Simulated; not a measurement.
# Bands by layer and vacuum level of monolayer LaBr, part 5 of 5

How far below the vacuum do the levels of monolayer LaBr lie, and where along the normal do they sit? Spin–orbit coupling is left out of the bands unless a step names it.

DFT, LDA+U, plane-wave PAW, default files, scalar-relativistic (the session's first sound run).

So far, work function, upper face (eV): step 3 (relaxing the atoms, LDA+U) 4.63; step 4 (bands by layer, LDA+U) 4.63; step 5 (with PBEsol, PBEsol+U) 4.43.

**6. Constant-energy maps (continued)**

A(k, E = -0.50 eV), top over kx and ky. Zero: Fermi level; centre [0, 0, 0]; axes [1, 0, 0], [0, 1, 0].

Ten even steps from '_' (0.034 eV⁻¹) to '@' (0.691 eV⁻¹):
```
--______________________________--
@@--..______________________..--@@
**..__________________________..**
..________..__________..________..
__________..==::::::==..__________
__________..%%++==++%%..__________
__________**--......--**__________
________::**..______..**::________
______::@@--..______..--@@::______
________::**..______..**::________
__________**--......--**__________
__________..%%++==++%%..__________
__________..==::::::==..__________
..________..__________..________..
**..__________________________..**
@@--..______________________..--@@
--______________________________--
```
Columns: kx (Å⁻¹) from -1.09 to 1.09; rows upwards: ky (Å⁻¹) from -1.09 to 1.09.

Levels are drawn here with a half width of 0.08 eV, so heights of A(k,E) don't compare between steps with other widths.

In the map at +0.00 eV the intensity peaks 0.95 Å⁻¹ from the map's centre (the map runs past the first zone), and 87 % of the points pass 30 % of that peak; the grid step of 0.14 Å⁻¹ is coarse against sharp contours.

**7. Other settings**

This step: DFT, LDA+U, plane-wave PAW, default files, scalar-relativistic; changed: kpoints.mp_grid.shift = [0.5, 0.5, 0.0], kpoints.mp_grid.grid = [10, 10, 1].

Other settings are tried.

input.yaml reads:

```yaml
crystal:
  lattice:
    - [3.932721322, 0.0, 0.0]
    - [-1.966360661, 3.4058365708, 0.0]
    - [0.0, 0.0, 21.8545692171]
  atoms:
    - { symbol: Br, position: [0.3333333333, 0.6666666667, 0.6550203314] }
    - { symbol: La, position: [0.6666666667, 0.3333333333, 0.565386383] }
    - { symbol: La, position: [0.0, 0.0, 0.434613617] }
    - { symbol: Br, position: [0.3333333333, 0.6666666667, 0.3449796686] }
kpoints:
  mp_grid: { grid: [10, 10, 1], shift: [0.5, 0.5, 0.0] }
scf:
  occupations: { method: fermi_dirac, width: 0.05 }
  n_extra_bands: 8
hamiltonian:
  xc: lda
  pseudopotentials: { kind: paw }
  hubbard: [{ species: La, l: f, u_eff: 6 }]
output:
  forces: true
  write_potential: true
  volumetric_format: []
  dos:
    projected: true
    de: 0.05
    e_range: [-30, 12]
    method: { smearing: { sigma: 0.15, scheme: gaussian } }
```

Started as:

```
> dft run input.yaml --threads 2 --pin off --max-ram 4096MiB --backend cpu --events-out ev --progress --plain --runs-dir out
```

Numbers of over 12 decimals in the logs are rounded to 6 here.

Output:

```text
Warning: crystal.symmetry: narrowed to the stabiliser of the k-point mesh — unitary ops 12 → 4; excluded 8 operations that carry a point of the 10×10×1 mesh (shift [0.5, 0.5, 0]) off the mesh (the run samples exactly the mesh kpoints.mp_grid names, as under crystal.symmetry.detect: false, and its converged state has the mesh's symmetry, not the crystal's; ε∞, the Born charges and the force constants of a linear response (`dielectric:` by the response, `phonons.method: dfpt`) are averaged over those of the crystal's operations that the state keeps within a tolerance, where `mesh_tensors`, `unaveraged_element` or `gamma_mean_max_change_ev_ang2` stands beside them; [rest of the remark cut]
[...]
Crystal: 4 atoms, lattice volume = 292.725 Å³
Basis set: ecut = 420 eV, 5785 PW (Γ)
Bands: 26, of which v1, the nominal top of the filled ones, is band 18 counted from 1 (17 counted from 0)
Symmetry: 4 space group operations
k-points: 30 of 100
[...]
SCF iter   1: F=—  HF=-17544.660589 eV  |F-HF|=—  |Δ(HF+E_count)|=         —  Δρ=1.44e-2  dr2=2.94e0  ethr=3.10e-3  ⟨swp⟩=11.5  Hψ=4800  notcnv=0  defer=12
[...]
SCF iter  13: F=-17543.955686 eV  HF=-17543.955686 eV  |F-HF|=5.57e-8  |Δ(HF+E_count)|=   6.12e-8  Δρ=3.33e-6  dr2=2.86e-8  ethr=2.78e-10  ⟨swp⟩=30.0  Hψ=8640  notcnv=0
SCF 1 converged in 13 iterations: F = -17543.955686 eV  dr2 = 2.86e-8
[...]
SCF converged after 13 iterations
Free energy (F): -17543.955686 eV
[...]
Internal energy: -17543.893966 eV  (E = F + TS)
E sigma→0 (E₀):  -17543.924826 eV
Entropy (-TS):   -0.061720 eV (-15.430 meV/atom)
Fermi energy:    1.219085 eV
[...]
--- Forces (eV/Å), atoms counted from 1 ---
  atom   1  Br    -0.00092650     0.00053492     0.07478613
  atom   2  La     0.00019080    -0.00011016     0.04936778
  atom   3  La    -0.00019080     0.00011016    -0.04936778
  atom   4  Br     0.00092650    -0.00053492    -0.07478613
  max |Σ_I F_I| component: 0.00e0 eV/Å
--- Band table (eV; the first three rows and the last of 30) ---
  k-point 0: bands = [... 14 lower, -2.2742, -2.2284, 0.2906, 0.4355, 2.0392, 2.3478, 2.5834, 2.8377, ... 4 higher]
  k-point 1: bands = [... 14 lower, -2.3500, -2.3049, 0.4717, 0.5552, 1.5441, 2.5339, 2.5796, 2.9559, ... 4 higher]
  k-point 2: bands = [... 14 lower, -2.4549, -2.4152, 0.4108, 0.7864, 1.2687, 2.2822, 2.8353, 3.4500, ... 4 higher]
  k-point 29: bands = [... 14 lower, -2.5848, -2.5067, 0.0309, 1.2066, 1.3250, 1.8928, 3.0738, 4.5611, ... 4 higher]
Occupation matrices written to <dir>
```

It took 16 s on 2 threads of Arm Neoverse V1, shared host; peak memory 0.71 GiB; 31 s of CPU time.

Residual by cycle:

cycle, log10 residual and a bar from the least value:
```
        1        0.5 ##############################
        2       -0.2 ###########################
        3       -0.5 ##########################
        4       -1.4 #######################
        5       -2.0 #####################
        6       -2.8 ##################
        8       -4.2 #############
        9       -4.9 ##########
       10       -5.5 ########
       11       -6.2 #####
       12       -6.9 ###
       13       -7.5
```

The setting was moved on purpose (kpoints.mp_grid.shift = [0.5, 0.5, 0.0] and kpoints.mp_grid.grid = [10, 10, 1]), yet the run converged, and its energy lies within 1 meV an atom of the base run's, at the same geometry.

Side by side:

```
                               quantity   this run  sound run  difference
                       free energy (eV)  -17543.96  -17543.96     -1.1e-5
           energy at zero smearing (eV)  -17543.92  -17543.92      3.5e-5
                  smearing term TS (eV)   0.061720   0.061628      9.3e-5
                      Fermi energy (eV)     1.2191     1.2192     -1.2e-4
                 gap by band count (eV)   -0.10088  -0.095100    -0.00578
                    symmetry operations          4         12          -8
DOS at the Fermi level (states/eV/cell)     7.0972     7.0995    -0.00230
         work function, upper face (eV)     4.6334     4.6331      3.0e-4
         work function, lower face (eV)     4.6334     4.6331      3.0e-4
```

**8. Outcome**

* work function: 4.63 eV
* La 5d centre of the filled part above −10 eV, from the plotted curve, layer 3: -1.72 eV

In words: The Fermi level of monolayer LaBr lies 4.63 eV below the vacuum. At 21.2 eV the valence spectrum has its highest listed peaks within 10.8 eV at 0.8 eV (La 5d) and 4.2 eV (Br 4p). At 1486.7 eV the valence spectrum has its highest listed peaks within 13 eV at 0.8 eV (La 5d) and 4.2 eV (Br 4p), and the deeper La 5p line at 16.9 eV is higher still (without the spin–orbit splitting that a measurement shows). The shell named is the one with most of the intensity, cross sections included, not always the one with most states there. With PBEsol, the work function moves from 4.63 to 4.43 eV. The structure comes from a computed Materials Project entry, not from a measurement. Small or evenly spaced maxima in the DOS and spectra can be ripples of the k-mesh. Spin–orbit coupling is left out, which matters for the heavy atoms here.

[Logs are printed without paths, hosts, clocks, repeated set-up lines and the standing remarks that a program may print on its own settings, such as how far it seeks lower states.]

[Hosts, paths, dates, database ids (printed as entryN), source tags and the programs' standing remarks are cut or masked in the printed files.]

[Maps of the electrostatic potential energy from the program leave out the sawtooth potential of an applied field or a dipole correction, so their vacuum need not be flat; work functions include it.]
